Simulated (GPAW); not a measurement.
## Quasiparticle gap of KF (Pm-3m) in GPAW

Aim: the G0W0 gap of KF (Pm-3m) on LDA, step by step.

Method: LDA and many-body steps on it, plane waves, in GPAW 26.7.0.

## (1) Starting point

The structure is cubic, space group Pm-3m (No. 221). The conventional cell has a = 3.259 Å, b = 3.259 Å, c = 3.259 Å, α = 90.00°, β = 90.00°, γ = 90.00°. Nearest to K lie 8 F at 2.82 Å. F has 8 K at 2.82 Å nearest. Farther neighbours and most contacts between anions are not listed.

The cell and positions are those that the Materials Project relaxed with its own functionals (PBE, PBE+U or r2SCAN), kept fixed. This is not the form that KF usually takes at ambient conditions.

## (2) Ground state

This step: GPAW 26.7.0; DFT, LDA, plane waves, PAW.

The ground-state density comes first.

File run.py:

```python
import json
import numpy as np
from gpaw.mpi import world
from ase import Atoms
from gpaw import GPAW, PW, FermiDirac

atoms = Atoms(['K', 'F'],
    cell=[[3.2589550000, 0.0000000000, 0.0000000000],
      [0.0000000000, 3.2589550000, 0.0000000000],
      [0.0000000000, 0.0000000000, 3.2589550000]],
    scaled_positions=[[0.0000000000, 0.0000000000, 0.0000000000],
      [0.5000000000, 0.5000000000, 0.5000000000]],
    pbc=(True, True, True))
calc = GPAW(mode=PW(600),
    xc='LDA',
    kpts={'size': (8, 8, 8), 'gamma': True},
    occupations=FermiDirac(0.001),
    nbands=-7,
    convergence={'density': 1e-6, 'bands': -3},
    maxiter=100,
    txt='gs.txt')
atoms.calc = calc
res = {'energy': atoms.get_potential_energy()}
kpts = calc.get_ibz_k_points()
res['kpts'] = kpts
res['eigenvalues'] = [calc.get_eigenvalues(kpt=k) for k in range(len(kpts))]
res['n_electrons'] = calc.get_number_of_electrons()
calc.write('gs.gpw')

if world.rank == 0:
    with open('result.json', 'w') as f:
        json.dump(res, f, default=lambda x: x.tolist())
```

Command:

```console
> mpirun -n 4 gpaw python run.py
```

The log of the run:

```text
__  _  _
 | _ |_)|_||  |
 |__||  | ||/\| - 26.7.0

Input parameters:
  mode=PW(ecut=600.0),
  convergence={'density': 1e-06, 'bands': -3},
  kpts=MonkhorstPack(size=(8, 8, 8), gamma=True),
  maxiter=100,
  nbands=-7,
  occupations=Occupations(name='fermi-dirac', width=0.001, fixmagmom=False),
  xc=XC(name='LDA')
  [... matrices ...]
Diagonalizing LCAO Hamiltonian
Converting LCAO to pw mode
   .-------.
  /|       |
 * |       |
 | |  F    |
 | .-------.
 |/       /
 K-------*

Atoms  # Å, Bohr magnetons
|   | symbol |        x |        y |        z |    initial magnetic moments |
| 0 |      K | 0.000000 | 0.000000 | 0.000000 | ( 0.0000,  0.0000,  0.0000) |
| 1 |      F | 1.629477 | 1.629477 | 1.629477 | ( 0.0000,  0.0000,  0.0000) |

Unit cell  # Å
| periodic |        x |        y |        z |  lengths |    angles |
|      yes | 3.258955 | 0.000000 | 0.000000 | 3.258955 | 90.000000 |
|      yes | 0.000000 | 3.258955 | 0.000000 | 3.258955 | 90.000000 |
|      yes | 0.000000 | 0.000000 | 3.258955 | 3.258955 | 90.000000 |

Number of symmetries: 48
Symmetry operations  # r_c * U_cc + t_c -> r_c
|    | kind |            matrix            |
|  0 |  E   |  1, 0, 0,  0, 1, 0,  0, 0, 1 |
|  1 |  σ   |  1, 0, 0,  0, 1, 0,  0, 0,-1 |
|  2 |  σ   |  1, 0, 0,  0, 0, 1,  0, 1, 0 |
|  3 |  C4  |  1, 0, 0,  0, 0, 1,  0,-1, 0 |
|  4 |  C4  |  1, 0, 0,  0, 0,-1,  0, 1, 0 |
|  5 |  σ   |  1, 0, 0,  0, 0,-1,  0,-1, 0 |
|  6 |  σ   |  1, 0, 0,  0,-1, 0,  0, 0, 1 |
|  7 |  C2  |  1, 0, 0,  0,-1, 0,  0, 0,-1 |
|  8 |  σ   |  0, 1, 0,  1, 0, 0,  0, 0, 1 |
|  9 |  C2  |  0, 1, 0,  1, 0, 0,  0, 0,-1 |
| 10 |  C3  |  0, 1, 0,  0, 0, 1,  1, 0, 0 |
| 11 |  S6  |  0, 1, 0,  0, 0, 1, -1, 0, 0 |
| 12 |  S6  |  0, 1, 0,  0, 0,-1,  1, 0, 0 |
| 13 |  C3  |  0, 1, 0,  0, 0,-1, -1, 0, 0 |
| 14 |  C4  |  0, 1, 0, -1, 0, 0,  0, 0, 1 |
| 15 |  S4  |  0, 1, 0, -1, 0, 0,  0, 0,-1 |
| 16 |  C3  |  0, 0, 1,  1, 0, 0,  0, 1, 0 |
| 17 |  S6  |  0, 0, 1,  1, 0, 0,  0,-1, 0 |
| 18 |  σ   |  0, 0, 1,  0, 1, 0,  1, 0, 0 |
| 19 |  C4  |  0, 0, 1,  0, 1, 0, -1, 0, 0 |
| 20 |  C2  |  0, 0, 1,  0,-1, 0,  1, 0, 0 |
| 21 |  S4  |  0, 0, 1,  0,-1, 0, -1, 0, 0 |
| 22 |  S6  |  0, 0, 1, -1, 0, 0,  0, 1, 0 |
| 23 |  C3  |  0, 0, 1, -1, 0, 0,  0,-1, 0 |
| 24 |  S6  |  0, 0,-1,  1, 0, 0,  0, 1, 0 |
| 25 |  C3  |  0, 0,-1,  1, 0, 0,  0,-1, 0 |
| 26 |  C4  |  0, 0,-1,  0, 1, 0,  1, 0, 0 |
| 27 |  σ   |  0, 0,-1,  0, 1, 0, -1, 0, 0 |
| 28 |  S4  |  0, 0,-1,  0,-1, 0,  1, 0, 0 |
| 29 |  C2  |  0, 0,-1,  0,-1, 0, -1, 0, 0 |
| 30 |  C3  |  0, 0,-1, -1, 0, 0,  0, 1, 0 |
| 31 |  S6  |  0, 0,-1, -1, 0, 0,  0,-1, 0 |
| 32 |  C4  |  0,-1, 0,  1, 0, 0,  0, 0, 1 |
| 33 |  S4  |  0,-1, 0,  1, 0, 0,  0, 0,-1 |
| 34 |  S6  |  0,-1, 0,  0, 0, 1,  1, 0, 0 |
| 35 |  C3  |  0,-1, 0,  0, 0, 1, -1, 0, 0 |
| 36 |  C3  |  0,-1, 0,  0, 0,-1,  1, 0, 0 |
| 37 |  S6  |  0,-1, 0,  0, 0,-1, -1, 0, 0 |
| 38 |  σ   |  0,-1, 0, -1, 0, 0,  0, 0, 1 |
| 39 |  C2  |  0,-1, 0, -1, 0, 0,  0, 0,-1 |
| 40 |  σ   | -1, 0, 0,  0, 1, 0,  0, 0, 1 |
| 41 |  C2  | -1, 0, 0,  0, 1, 0,  0, 0,-1 |
| 42 |  C2  | -1, 0, 0,  0, 0, 1,  0, 1, 0 |
| 43 |  S4  | -1, 0, 0,  0, 0, 1,  0,-1, 0 |
| 44 |  S4  | -1, 0, 0,  0, 0,-1,  0, 1, 0 |
| 45 |  C2  | -1, 0, 0,  0, 0,-1,  0,-1, 0 |
| 46 |  C2  | -1, 0, 0,  0,-1, 0,  0, 0, 1 |
| 47 |  i   | -1, 0, 0,  0,-1, 0,  0, 0,-1 |

BZ-sampling:
  Number of BZ points: 512
  Number of IBZ points: 35

  Monkhorst-Pack size: [8, 8, 8]
  Monkhorst-Pack shift: [0.0625, 0.0625, 0.0625]

K-points  # in reciprocal-cell coordinates
|     |                                coordinates |     weight |
|   0 | (  0.00000000,   0.00000000,   0.00000000) | 0.00195312 |
|   1 | (  0.12500000,   0.00000000,   0.00000000) | 0.01171875 |
|   2 | (  0.12500000,   0.12500000,   0.00000000) | 0.02343750 |
|   3 | (  0.12500000,   0.12500000,   0.12500000) | 0.01562500 |
|   4 | (  0.25000000,   0.00000000,   0.00000000) | 0.01171875 |
|   5 | (  0.25000000,   0.12500000,   0.00000000) | 0.04687500 |
|   6 | (  0.25000000,   0.12500000,   0.12500000) | 0.04687500 |
|   7 | (  0.25000000,   0.25000000,   0.00000000) | 0.02343750 |
|   8 | (  0.25000000,   0.25000000,   0.12500000) | 0.04687500 |
|   9 | (  0.25000000,   0.25000000,   0.25000000) | 0.01562500 |
| ... |                                            |            |
|  34 | (  0.50000000,   0.50000000,   0.50000000) | 0.00195312 |

Plane wave coefficients: 1189
Cutoff: 600.0 eV

Spin-components: 1 (collinear spins)
Bands:           15
Projectors:      10
Spin-degeneracy: 2
Datatype:        complex128

  Storage: CPU
  Wave functions: 9_987_600 bytes (2_496_900 per core)
  Projectors: 13_982_640 bytes (3_495_660 per core)
  [... matrices ...]
Parallelization:
  kpt:    4
  domain: 1
  band:   1

Density:
  Valence electrons: 16.0
  Components: 1
  Grid points: [20 20 20]
  Charge: 0.0  # |e|

Potential:
  Grid points: [20 20 20]

species:
  K:
    name:    Potassium
    Z:       19.0
    valence: 9
    core:    10
    charge:  0.0  # [|e|]
    compensation charges:
      type: gauss
      rc: 0.35  # [Å]
      lmax: 2
    cutoffs:
      filter: 1.91  # [Å]
      core: 1.27  # [Å]
    projectors
    | kind |    occ | energy [eV] | rcut [Å] |
    |   3s |  2.000 |     -35.177 |    1.122 |
    |   4s |  1.000 |      -2.428 |    1.122 |
    |   3p |  6.000 |     -18.839 |    1.106 |
    |    p |        |       8.373 |    1.106 |
    |    d |        |       0.000 |    0.937 |

    Using partial waves for K as LCAO basis

  F:
    name:    Fluorine
    Z:       9.0
    valence: 7
    core:    2
    charge:  0.0  # [|e|]
    compensation charges:
      type: gauss
      rc: 0.20  # [Å]
      lmax: 2
    cutoffs:
      filter: 1.14  # [Å]
      core: 0.74  # [Å]
    projectors
    | kind |    occ | energy [eV] | rcut [Å] |
    |   2s |  2.000 |     -29.647 |    0.635 |
    |   2p |  5.000 |     -11.293 |    0.635 |
    |    s |        |      -2.435 |    0.635 |
    |    p |        |      15.918 |    0.635 |
    |    d |        |       0.000 |    0.635 |

    Using partial waves for F as LCAO basis

Reference energy: -19039.628778  # eV

eigensolver:
  PPCG
  Converge bands: -3
  niter=2

density mixing:
  MSR1-Mixer
  Pratt-step length: 0.05
  Maximum mixing coefficient: 0.75
  Old densities: 10
  SVD Regularization: 0.005
  Good broyden scale: 1.0
  Trust region scale: 1.0
  Backstep threshold: 4.0
  History deletion threshold: 6.0
  Fourier metric: weight=20.0, sigma=0.015

occupation numbers:
  Fermi-Dirac:
    width: 0.0010  # eV

poisson solver:
  ecut: 4800.0  # eV

xc functional:
  name: None

Initialization done in: 0.855 s

convergence criteria:
- Maximum integral of absolute [dens]ity change: 1e-06 electrons / valence electron
- Maximum [total energy] change in last 3 cyles: 0.0005 eV / valence electron
- Maximum integral of absolute [eigenst]ate change: 4e-08 eV^2 / valence electron
maximum number of iterations: 100

SCF iterations
|iter     |     time |      energy | eigst |  dens |
|iter:   1|  |   -9.721718 | +2.35 |       |
|iter:   2|  |   -9.558898 | +0.98 | -1.21 |
|iter:   3|  |   -9.039645 | -0.25 | -1.26 |
|iter:   4|  |   -9.014592 | -1.67 | -1.58 |
|iter:   5|  |   -9.009252 | -2.41 | -1.86 |
|iter:   6|  |   -9.009206c| -3.63 | -2.42 |
|iter:   7|  |   -9.009209c| -4.43 | -3.21 |
|iter:   8|  |   -9.009209c| -5.14 | -3.69 |
|iter:   9|  |   -9.009209c| -6.19 | -5.01 |
|iter:  10|  |   -9.009209c| -7.91c| -5.58 |
|iter:  11|  |   -9.009209c| -9.25c| -6.50c|

Converged in 11 steps
SCF loop duration: 1.580 s (0.144 s/step)
Energy contributions relative to reference atoms: (reference = -19039.628778)
  [... matrices ...]
Energy contributions:
  Kinetic:           2.386872
  Coulomb:          -1.669773
  Zero:             -0.466895
  External:          0.000000
  Xc:               -9.259413
  Entropy:          -0.000000
  Spinorbit:         0.000000
  ----------------------------
  Free energy:      -9.009209
  Extrapolated:     -9.009209

dipole moment: (-11.839673, -11.839673, -11.839673)  # |e|*Ang

Fermi level: 2.249
Eigenvalues  # (at kpt = [0.000, 0.000, 0.000])
| band index |      eig [eV] | occ [0-2] |
|          0 |       -26.297 |     2.000 |
|          1 |       -18.290 |     2.000 |
|          2 |        -9.544 |     2.000 |
|          3 |        -9.544 |     2.000 |
|          4 |        -9.544 |     2.000 |
|          5 |         0.172 |     2.000 |
|          6 |         0.172 |     2.000 |
|          7 |         0.172 |     2.000 |
|          8 |         6.140 |     0.000 |
|          9 |         8.313 |     0.000 |
|         10 |         8.313 |     0.000 |
|         11 |        13.835 |     0.000 |
|         12 |        13.835 |     0.000 |
|         13 |        13.835 |     0.000 |
|         14 |        20.626 |     0.000 |

Gap: 5.916 eV
Transition (v -> c):
  (s=0, k=30, n=7, [0.50, 0.50, 0.00]) -> (s=0, k=0, n=8, [0.00, 0.00, 0.00])
Direct/indirect transitions are different
Direct gap: 5.968 eV
Transition at: (s=0, k=0, n=7, [0.00, 0.00, 0.00])
# Writing to gs.gpw (mode='')
  [... matrices ...]
```

Elapsed: 4 s, on 4 MPI ranks of Arm Neoverse V2, shared host; peak memory 0.55 GiB; 15 s of CPU time.

Numbers from this step:

```yaml
total_energy: -9.009 eV
gap: 5.916 eV
k_of_the_valence_top: 0.5, 0.5, 0
k_of_the_conduction_bottom: 0, 0, 0
least_direct_gap: 5.968 eV
```

The gap is indirect, with the least direct gap 0.05 eV higher.

## (3) Bands along the symmetry lines

Levels along a band path, at the cheap level, show where the edges lie and whether the meshes to come will hold them.

File run.py:

```python
import json
import numpy as np
from gpaw.mpi import world
from gpaw import GPAW

path = [[0.000000, 0.000000, 0.000000],
    [0.000000, 0.062500, 0.000000],
    [0.000000, 0.125000, 0.000000],
    [0.000000, 0.187500, 0.000000],
    [0.000000, 0.250000, 0.000000],
    [0.000000, 0.312500, 0.000000],
    [0.000000, 0.375000, 0.000000],
    [0.000000, 0.437500, 0.000000],
    [0.000000, 0.500000, 0.000000],
    [0.062500, 0.500000, 0.000000],
    [0.125000, 0.500000, 0.000000],
    [0.187500, 0.500000, 0.000000],
    [0.250000, 0.500000, 0.000000],
    [0.312500, 0.500000, 0.000000],
    [0.375000, 0.500000, 0.000000],
    [0.437500, 0.500000, 0.000000],
    [0.500000, 0.500000, 0.000000],
    [0.437500, 0.437500, 0.000000],
    [0.375000, 0.375000, 0.000000],
    [0.312500, 0.312500, 0.000000],
    [0.250000, 0.250000, 0.000000],
    [0.187500, 0.187500, 0.000000],
    [0.125000, 0.125000, 0.000000],
    [0.062500, 0.062500, 0.000000],
    [0.000000, 0.000000, 0.000000],
    [0.062500, 0.062500, 0.062500],
    [0.125000, 0.125000, 0.125000],
    [0.187500, 0.187500, 0.187500],
    [0.250000, 0.250000, 0.250000],
    [0.312500, 0.312500, 0.312500],
    [0.375000, 0.375000, 0.375000],
    [0.437500, 0.437500, 0.437500],
    [0.500000, 0.500000, 0.500000],
    [0.437500, 0.500000, 0.437500],
    [0.375000, 0.500000, 0.375000],
    [0.312500, 0.500000, 0.312500],
    [0.250000, 0.500000, 0.250000],
    [0.187500, 0.500000, 0.187500],
    [0.125000, 0.500000, 0.125000],
    [0.062500, 0.500000, 0.062500],
    [0.000000, 0.500000, 0.000000],
    [0.500000, 0.500000, 0.500000],
    [0.500000, 0.500000, 0.437500],
    [0.500000, 0.500000, 0.375000],
    [0.500000, 0.500000, 0.312500],
    [0.500000, 0.500000, 0.250000],
    [0.500000, 0.500000, 0.187500],
    [0.500000, 0.500000, 0.125000],
    [0.500000, 0.500000, 0.062500],
    [0.500000, 0.500000, 0.000000]]
calc = GPAW('gs.gpw').fixed_density(kpts=path,
    symmetry='off',
    nbands=18,
    convergence={'bands': 14},
    txt='bands.txt')
res = {}
kpts = calc.get_ibz_k_points()
res['kpts'] = kpts
res['eigenvalues'] = [calc.get_eigenvalues(kpt=k) for k in range(len(kpts))]
res['n_electrons'] = calc.get_number_of_electrons()

if world.rank == 0:
    with open('result.json', 'w') as f:
        json.dump(res, f, default=lambda x: x.tolist())
```

Command:

```console
> mpirun -n 4 gpaw python run.py
```

The log of the run:

```text
Diagonalizing LCAO Hamiltonian
Converting LCAO to pw mode
convergence criteria:
- Maximum integral of absolute [eigenst]ate change: 4e-08 eV^2 / valence electron
maximum number of iterations: 100

SCF iterations
|iter     |     time |      energy | eigst |  dens |
|iter:   1|  |             | +2.65 |       |
|iter:   2|  |             | +1.55 |       |
|iter:   3|  |             | -0.00 |       |
[...]
|iter:   7|  |             | -5.90 |       |
|iter:   8|  |             | -7.17 |       |
|iter:   9|  |             | -8.22c|       |
SCF steps: 9
  __  _  _
 | _ |_)|_||  |
 |__||  | ||/\| - 26.7.0

Input parameters:
  mode=PW(ecut=600.0),
  convergence={'bands': 14},
  gpts=array([20, 20, 20]),
  kpts=KPoints(kpts=array([[0.    , 0.    , 0.    ],
         [0.    , 0.0625, 0.    ],
         [0.    , 0.125 , 0.    ],
         [0.    , 0.1875, 0.    ],
         [0.    , 0.25  , 0.    ],
         [0.    , 0.3125, 0.    ],
         [0.    , 0.375 , 0.    ],
         [0.    , 0.4375, 0.    ],
[...]
[0.0625, 0.5   , 0.    ],
[...]
[0.1875, 0.5   , 0.    ],
[...]
[0.3125, 0.5   , 0.    ],
[...]
[0.4375, 0.5   , 0.    ],
[...]
[0.4375, 0.4375, 0.    ],
[...]
[0.3125, 0.3125, 0.    ],
[...]
[0.1875, 0.1875, 0.    ],
[...]
[0.0625, 0.0625, 0.    ],
[...]
[0.0625, 0.0625, 0.0625],
[...]
[0.1875, 0.1875, 0.1875],
[...]
[0.3125, 0.3125, 0.3125],
[...]
[0.4375, 0.4375, 0.4375],
[...]
[0.4375, 0.5   , 0.4375],
[...]
[0.3125, 0.5   , 0.3125],
[...]
[0.1875, 0.5   , 0.1875],
[...]
[0.0625, 0.5   , 0.0625],
[...]
[0.5   , 0.5   , 0.4375],
[...]
[0.5   , 0.5   , 0.3125],
         [0.5   , 0.5   , 0.25  ],
         [0.5   , 0.5   , 0.1875],
         [0.5   , 0.5   , 0.125 ],
         [0.5   , 0.5   , 0.0625],
         [0.5   , 0.5   , 0.    ]])),
  maxiter=100,
  nbands=18,
  occupations=Occupations(name='fermi-dirac', width=0.001, fixmagmom=False),
  parallel={},
  symmetry=Symmetry(point_group=False, time_reversal=False),
  xc=XC(name='LDA')
  [... matrices ...]
timing:  # [seconds]
  Total: 0.026  # ━━━━━━━━━━━━━━━━━━━━━━━━━━━━━━━━━━━━━━━━━━━━━━━━━━━━━━━━━━━
```

Run time: 4.2 s. Hardware: 4 MPI ranks; peak memory 0.64 GiB; 16 s of CPU time.

This step gave:

```yaml
gap: 5.916 eV
k_of_the_valence_top: 0.5, 0.5, 0
k_of_the_conduction_bottom: 0, 0, 0
least_direct_gap: 5.968 eV
```

The gap is 5.916 eV, as in the run before at this level.

Electronic bands along the path, in eV, zero at the top of the highest filled band; v1 is the highest filled band, c1 the lowest empty one:

```
    point      v4     v3     v2     v1     c1     c2     c3     c4
        Γ   -9.77  -0.05  -0.05  -0.05   5.92   8.09   8.09  13.61
  halfway   -9.71  -0.73  -0.11  -0.11   7.37   8.54   9.31  12.83
        X   -9.65  -1.28  -0.17  -0.17   9.10   9.12  10.51  12.23
  halfway   -9.61  -0.94  -0.42  -0.09   8.93   9.20  10.81  11.96
        M   -9.57  -0.63  -0.63   0.00   8.26   8.73  11.69  11.69
  halfway   -9.66  -0.72  -0.38  -0.10   8.14   9.16  10.20  11.88
        Γ   -9.77  -0.05  -0.05  -0.05   5.92   8.09   8.09  13.61
  halfway  -10.08  -0.53  -0.51  -0.51   9.12  10.40  10.40  11.61
        R  -10.37  -1.08  -1.08  -1.08  10.26  10.26  10.26  14.72
  halfway  -10.02  -0.88  -0.63  -0.35   9.51  10.73  10.76  10.81
        X   -9.65  -1.28  -0.17  -0.17   9.10   9.12  10.51  12.23
jump to R  -10.37  -1.08  -1.08  -1.08  10.26  10.26  10.26  14.72
  halfway   -9.98  -0.85  -0.85  -0.58   9.27  10.68  10.80  10.80
        M   -9.57  -0.63  -0.63   0.00   8.26   8.73  11.69  11.69
```

The electronic bands as a text plot (rows in eV, shown from -8.0 to 11.5 only):

```
   11.1 |           +      +              +       ++++       +++
   10.3 |     ++++++        ++          ++ +++++++++++  ++++++
    9.5 |   ++  +++++      ++++       +++++++    +++++++++  ++++
    8.7 | ++++++++++++++++++  ++     +                   +    +++
    7.9 |++  +         +    ++  +++++ ++
    7.1 |  ++                 ++     +
    6.3 |++                     +++++
    5.4 |
    4.6 |
    3.8 |
    3.0 |
    2.2 |
    1.4 |
    0.6 |
   -0.3 |**********************************       ********   ****
   -1.1 |   **********    ****            **********************
   -1.9 |
   -2.7 |
   -3.5 |
   -4.3 |
   -5.1 |
   -6.0 |
   -6.8 |
   -7.6 |
         Γ      X      M          Γ            R        X|R     M
```

## (4) Empty states on the mesh, 4×4×4 mesh, 320 bands

The sums over transitions need many empty states on a uniform mesh; this step solves for them.

File run.py:

```python
import json
import numpy as np
from gpaw.mpi import world
from gpaw import GPAW

calc = GPAW('gs.gpw').fixed_density(kpts={'size': (4, 4, 4), 'gamma': True},
    parallel={'domain': 1, 'band': 1},
    txt='nscf.txt')
calc.diagonalize_full_hamiltonian(nbands=320)
calc.write('full.gpw', mode='all')
res = {}
kpts = calc.get_ibz_k_points()
res['kpts'] = kpts
res['eigenvalues'] = [calc.get_eigenvalues(kpt=k) for k in range(len(kpts))]
res['n_electrons'] = calc.get_number_of_electrons()

if world.rank == 0:
    with open('result.json', 'w') as f:
        json.dump(res, f, default=lambda x: x.tolist())
```

Command:

```console
> mpirun -n 4 gpaw python run.py
```

The log of the run:

```text
Diagonalizing LCAO Hamiltonian
Converting LCAO to pw mode
convergence criteria:
- Maximum integral of absolute [eigenst]ate change: 4e-08 eV^2 / valence electron
maximum number of iterations: 100

SCF iterations
|iter     |     time |      energy | eigst |  dens |
|iter:   1|  |             | +2.29 |       |
|iter:   2|  |             | +1.19 |       |
|iter:   3|  |             | -0.08 |       |
[...]
|iter:   8|  |             | -6.13 |       |
|iter:   9|  |             | -7.19 |       |
|iter:  10|  |             | -8.12c|       |
SCF steps: 10
  __  _  _
 | _ |_)|_||  |
 |__||  | ||/\| - 26.7.0

Input parameters:
  mode=PW(ecut=600.0),
  convergence={'density': 1e-06, 'bands': -3},
  gpts=array([20, 20, 20]),
  kpts=MonkhorstPack(size=(4, 4, 4), gamma=True),
  maxiter=100,
  nbands=15,
  occupations=Occupations(name='fermi-dirac', width=0.001, fixmagmom=False),
  parallel={'domain': 1, 'band': 1},
  xc=XC(name='LDA')
Matrix size: 1189x1189
# Writing to full.gpw (mode='all')
  [... matrices ...]

timing:  # [seconds]
  Total: 4.513  # ━━━━━━━━━━━━━━━━━━━━━━━━━━━━━━━━━━━━━━━━━━━━━━━━━━━━━━━━━━━
```

Elapsed: 7.5 s, on 4 MPI ranks; peak memory 1 GiB.

This step gave:

- gap: 5.916 eV
- k of the valence top: 0.5, 0.5, 0
- k of the conduction bottom: 0, 0, 0
- least direct gap: 5.968 eV
- k points computed: 10
- lowest point of the top converged band, above the valence top: 240.8900 eV

On this mesh the gap is 5.916 eV.

[end of part 1 of 2]

[Paths, hosts, dates, memory and timing lines, banners, echoed tables and standing remarks are left out of the program output.]

[Logs are printed without paths, hosts, clocks, repeated set-up lines and the standing remarks that a program may print on its own settings, such as how far it seeks lower states.]

[Runs of the session that timed out or met a known fault of the program may be left out.]

[Hosts, paths, dates, database ids (printed as entryN), source tags and the programs' standing remarks are cut or masked in the printed files.]
